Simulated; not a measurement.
# MnH2O2 (Pyrochroite): parallel and opposed starts, part 2 of 2

Aim: find out whether MnH2O2 (Pyrochroite) carries moments, and which collinear order costs least.

Plane-wave spin-polarised DFT; first run at PBE with U = 4 eV on Mn d; each input names its own settings.

So far, largest site moment (μB): step 2 (start 1: ferro +) 4.20; step 3 (start 2: antiferro q=(0,1/2,1/2) +−) 4.19; step 4 (start 3: antiferro q=(0,0,1/2) +−) 4.20; step 5 (start 4: antiferro q=(0,1/2,0) +−) 4.19.

### Step 6. Run 5 (antiferro q=(0,1/2,1/2) +−)

Level of this step: PBE with U = 4 eV on Mn d; plane-wave spin-polarised DFT, collinear, PAW, self-consistent single point; PAW set soft_1.

An open shell under U can end in several orbital states, so this order is run again from the occupation matrices of the lowest run so far.

The input, input.yaml:

```yaml
crystal:
  lattice:
    - [3.25, 0.0, 0.0]
    - [-3.25, 5.6291651246, 0.0]
    - [-1.625, 2.8145825623, 4.48]
  atoms:
    - { symbol: Mn, position: [0.0, 0.0, 0.0], spin: 4.5 }
    - { symbol: Mn, position: [0.0, 0.5, 0.0], spin: -4.5 }
    - { symbol: H, position: [0.3333333333, 0.1103333333, 0.446] }
    - { symbol: H, position: [0.3333333333, 0.6103333333, 0.446] }
    - { symbol: H, position: [0.6666666667, 0.8896666666, 0.554] }
    - { symbol: H, position: [0.6666666667, 0.3896666666, 0.554] }
    - { symbol: O, position: [0.3333333333, 0.2203333334, 0.226] }
    - { symbol: O, position: [0.3333333333, 0.7203333333, 0.226] }
    - { symbol: O, position: [0.6666666667, 0.7796666666, 0.774] }
    - { symbol: O, position: [0.6666666667, 0.2796666666, 0.774] }
magnetization:
  spin_polarized: true
kpoints:
  mp_grid: { grid: [8, 4, 8] }
hamiltonian:
  xc: pbe
  hubbard:
    occupation_matrices:
      a0_more:
        matrix:
          - [0.9948, 0.0, 0.0004, 0.0, 0.0]
          - [0.0, 0.9949, 0.0, 0.0, -0.0025]
          - [0.0004, 0.0, 0.9957, -0.0026, 0.0]
          - [0.0, 0.0, -0.0026, 0.9944, 0.0]
          - [0.0, -0.0025, 0.0, 0.0, 0.9943]
      a0_less:
        matrix:
          - [0.0144, 0.0, -0.0009, -0.0002, 0.0]
          - [0.0, 0.0725, 0.0, 0.0, 0.0355]
          - [-0.0009, 0.0, 0.0699, 0.0358, 0.0]
          - [-0.0002, 0.0, 0.0358, 0.0555, 0.0]
          - [0.0, 0.0355, 0.0, 0.0, 0.0554]
    sites:
      - { site: 0, l: d, u_eff: 4.0, starting_ns: [{ spin: up, occupation_matrix: a0_more }, { spin: down, occupation_matrix: a0_less }] }
      - { site: 1, l: d, u_eff: 4.0, starting_ns: [{ spin: up, occupation_matrix: a0_less }, { spin: down, occupation_matrix: a0_more }] }
    projectors: ortho-atomic
  pseudopotentials: { kind: paw, paw: { folder: soft_1 } }
scf:
  occupations: { method: fermi_dirac, width: 0.05 }
  lower_state_search: "off"
checkpoint:
  write: ground.run
  compress: false
  write_wavefunctions: false
  write_every: 100000
```

Run with:

```sh
$ dft run input.yaml --threads 4 --pin off --max-ram 8192MiB --backend cpu --events-out ev --progress --plain --runs-dir out
```

Numbers of over 12 decimals in the logs are rounded to 6 here.

Output:

```text
[...]
Crystal: 10 atoms, lattice volume = 81.961 Å³
Basis set: ecut = 420 eV, 1583 PW (Γ)
Bands: 44, of which v1, the nominal top of the filled ones, is band 29 counted from 1 (28 counted from 0)
Symmetry: 4 space group operations
[...]
k-points: 78 of 256
[...]
Starting moments: Σ|m| = 9 μB on 2 of 10 sites
[...]
Free energy (F): -10130.411909 eV
[...]
Internal energy: -10130.411909 eV  (E = F + TS)
E sigma→0 (E₀):  -10130.411909 eV
Fermi energy:    8.706026 eV
[...]
--- Specified on-site occupations, and those of the state reported ---
  electrons in the specified blocks: 10.4836 specified, 10.4834 found
[...]
Occupation matrices written to <dir>
[key lines of the parts left out:]
SCF converged after 12 iterations
Magnetization: -0.0000 μB (29.0000 up, 29.0000 down)
```

The job ended after 4.3 s (4 threads of Intel Xeon 6975P-C (Granite Rapids), shared host; peak memory 0.8 GiB; 17 s of CPU time).

The run ends antiferromagnetic, with moments up to 4.19 μB, 2.17 meV an atom below the first run in free energy.

It ends on the same state as the earlier run of this order.

### Step 7. Run 6 (antiferro q=(0,0,1/2) +−)

An open shell under U can end in several orbital states, so this order is run again from the occupation matrices of the lowest run so far.

input.yaml, the sections that differ from step 6:

```yaml
crystal:
  lattice:
    - [3.25, 0.0, 0.0]
    - [-1.625, 2.8145825623, 0.0]
    - [0.0, 0.0, 8.96]
  atoms:
    - { symbol: Mn, position: [0.0, 0.0, 0.0], spin: 4.5 }
    - { symbol: Mn, position: [0.0, 0.0, 0.5], spin: -4.5 }
    - { symbol: H, position: [0.3333333333, 0.6666666667, 0.223] }
    - { symbol: H, position: [0.3333333333, 0.6666666667, 0.723] }
    - { symbol: H, position: [0.6666666667, 0.3333333333, 0.277] }
    - { symbol: H, position: [0.6666666667, 0.3333333333, 0.777] }
    - { symbol: O, position: [0.3333333333, 0.6666666667, 0.113] }
    - { symbol: O, position: [0.3333333333, 0.6666666667, 0.613] }
    - { symbol: O, position: [0.6666666667, 0.3333333333, 0.387] }
    - { symbol: O, position: [0.6666666667, 0.3333333333, 0.887] }
kpoints:
  mp_grid: { grid: [8, 8, 4] }
# magnetization, hamiltonian, scf, checkpoint: as in step 6
```

Output:

```text
[...]
Crystal: 10 atoms, lattice volume = 81.961 Å³
Basis set: ecut = 420 eV, 1625 PW (Γ)
Bands: 44, of which v1, the nominal top of the filled ones, is band 29 counted from 1 (28 counted from 0)
Symmetry: 4 space group operations
k-points: 78 of 256
[...]
Starting moments: Σ|m| = 9 μB on 2 of 10 sites
[...]
Free energy (F): -10130.394973 eV
[...]
Internal energy: -10130.394973 eV  (E = F + TS)
E sigma→0 (E₀):  -10130.394973 eV
Fermi energy:    8.750931 eV
[...]
--- Specified on-site occupations, and those of the state reported ---
  electrons in the specified blocks: 10.4836 specified, 10.4797 found
[...]
Occupation matrices written to <dir>
[key lines of the parts left out:]
SCF converged after 12 iterations
Magnetization: 0.0000 μB (29.0000 up, 29.0000 down)
```

The job ended after 2.4 s (4 threads; peak memory 0.74 GiB).

The run ends antiferromagnetic, with moments up to 4.20 μB, 0.474 meV an atom below the first run in free energy.

It ends on the same state as the earlier run of this order.

### Step 8. Run 7 (ferro +)

An open shell under U can end in several orbital states, so this order is run again from the occupation matrices of the lowest run so far.

The input, input.yaml:

```yaml
crystal:
  lattice:
    - [3.25, 0.0, 0.0]
    - [-1.625, 2.8145825623, 0.0]
    - [0.0, 0.0, 4.48]
  atoms:
    - { symbol: Mn, position: [0.0, 0.0, 0.0], spin: 4.5 }
    - { symbol: H, position: [0.3333333333, 0.6666666667, 0.446] }
    - { symbol: H, position: [0.6666666667, 0.3333333333, 0.554] }
    - { symbol: O, position: [0.3333333333, 0.6666666667, 0.226] }
    - { symbol: O, position: [0.6666666667, 0.3333333333, 0.774] }
magnetization:
  spin_polarized: true
kpoints:
  mp_grid: { grid: [8, 8, 8] }
hamiltonian:
  xc: pbe
  hubbard:
    occupation_matrices:
      a0_more:
        matrix:
          - [0.9948, 0.0, 0.0004, 0.0, 0.0]
          - [0.0, 0.9949, 0.0, 0.0, -0.0025]
          - [0.0004, 0.0, 0.9957, -0.0026, 0.0]
          - [0.0, 0.0, -0.0026, 0.9944, 0.0]
          - [0.0, -0.0025, 0.0, 0.0, 0.9943]
      a0_less:
        matrix:
          - [0.0144, 0.0, -0.0009, -0.0002, 0.0]
          - [0.0, 0.0725, 0.0, 0.0, 0.0355]
          - [-0.0009, 0.0, 0.0699, 0.0358, 0.0]
          - [-0.0002, 0.0, 0.0358, 0.0555, 0.0]
          - [0.0, 0.0355, 0.0, 0.0, 0.0554]
    sites:
      - { site: 0, l: d, u_eff: 4.0, starting_ns: [{ spin: up, occupation_matrix: a0_more }, { spin: down, occupation_matrix: a0_less }] }
    projectors: ortho-atomic
  pseudopotentials: { kind: paw, paw: { folder: soft_1 } }
scf:
  occupations: { method: fermi_dirac, width: 0.05 }
  lower_state_search: "off"
checkpoint:
  write: ground.run
  compress: false
  write_wavefunctions: false
  write_every: 100000
```

Output:

```text
[...]
Crystal: 5 atoms, lattice volume = 40.980 Å³
Basis set: ecut = 420 eV, 795 PW (Γ)
Bands: 22, of which v1, the nominal top of the filled ones, is band 15 counted from 1 (14 counted from 0)
Symmetry: 4 space group operations
k-points: 150 of 512
[...]
Starting moments: Σ|m| = 4.5 μB on 1 of 5 sites
[...]
Free energy (F): -5065.195116 eV
[...]
Internal energy: -5065.195116 eV  (E = F + TS)
E sigma→0 (E₀):  -5065.195116 eV
Fermi energy:    8.663750 eV
[...]
--- Specified on-site occupations, and those of the state reported ---
  electrons in the specified blocks: 5.2418 specified, 5.2395 found
[...]
Occupation matrices written to <dir>
[key lines of the parts left out:]
SCF converged after 12 iterations
Magnetization: 5.0000 μB (17.0000 up, 12.0000 down)
```

Wall time 2.2 s (4 threads); peak memory 0.54 GiB; 8 s of CPU time.

The run ends ferromagnetic, with moments up to 4.20 μB.

It ends on the same state as the earlier run of this order.

### Step 9. Ranking

Lowest of the starts tried; no proof of the ground state. Ranking, by row:

```
               typed order        final state  order kept  energy over the lowest (meV an atom)  energy (meV a magnetic atom)  largest moment (μB)  net moment (μB a cell)  atoms
  antiferro q=(0,1/2,0) +-  antiferromagnetic         yes                                     0                             0                 4.19                       0     10
antiferro q=(0,1/2,1/2) +-  antiferromagnetic         yes                                 0.077                         0.383                4.191                       0     10
  antiferro q=(0,0,1/2) +-  antiferromagnetic         yes                                  1.77                         8.852                4.198                       0     10
                   ferro +      ferromagnetic         yes                                 2.244                         11.22                4.199                       5      5
```

### Step 10. Check by the couplings

Couplings from a run on the lowest state (constrained moments), the nearest shells, then any above a tenth of the largest J:

| pair | distance (Å) | mean J (meV) | range within the shell (meV) |
| --- | --- | --- | --- |
| Mn–Mn | 3.25 | -1.73 | 2.1 |
| Mn–Mn | 4.48 | 0.00754 | 0 |
| Mn–Mn | 5.53 | -0.0355 | 0.018 |
| Mn–Mn | 5.63 | -0.00878 | 0.0055 |
| Mn–Mn | 6.50 | -0.125 | 0.0054 |
| Mn–Mn | 7.19 | -0.0516 | 0.098 |
| Mn–Mn | 7.89 | -0.00142 | 0 |
| Mn–Mn | 8.60 | 1.4e-4 | 0 |

With E = −Σ J e·e over ordered pairs, summed pair by pair out to 11.26 Å, the orders cost (meV a magnetic atom):

```
               typed order  self-consistent  from the couplings
  antiferro q=(0,1/2,0) +-              0.0                 0.0
antiferro q=(0,1/2,1/2) +-              0.4                 0.9
  antiferro q=(0,0,1/2) +-              8.9                18.9
                   ferro +             11.2                21.1
```

### Step 11. Summary of results

- lowest state found: antiferromagnetic (typed antiferro q=(0,1/2,0) +−)
- largest site moment in that state: 4.19 μB
- net moment a cell in that state: 0 μB
- next state: antiferromagnetic, 0.383 meV a magnetic atom higher

What this shows: Of the runs that finished, the antiferromagnetic state from the start «antiferro q=(0,1/2,0) +−» lies lowest, with moments up to 4.19 μB, 0.38 meV a magnetic atom below the next, another antiferromagnetic state. The two lowest states lie so close that the mesh, the functional or spin–orbit coupling could swap them. The moments on Mn change by no more than 1 % between the orders, so they keep their size. The couplings rank the orders as the self-consistent runs do; the largest miss is 10.1 meV, on an order at 8.85 meV.

Caveats: Only 4 distinct end states were reached, which is no proof of the ground state: further patterns and wavevectors are not in the ranking. The cell is a database entry; whether it is the phase that this substance takes at low temperature was not checked, so the results belong to this structure alone. The program's own search for lower states was off in the run that this rests on.

[Logs and program files are shortened in this print: banners, set-up blocks, solver, clock and traceback lines can be left out without a mark of their own.]

[Logs are printed without paths, hosts, clocks, repeated set-up lines and the standing remarks that a program may print on its own settings, such as how far it seeks lower states.]

[Hosts, paths, dates, database ids (printed as entryN), source tags and the programs' standing remarks are cut or masked in the printed files.]

[Where a cell is said to come from a database of computed structures, the database is the Materials Project.]
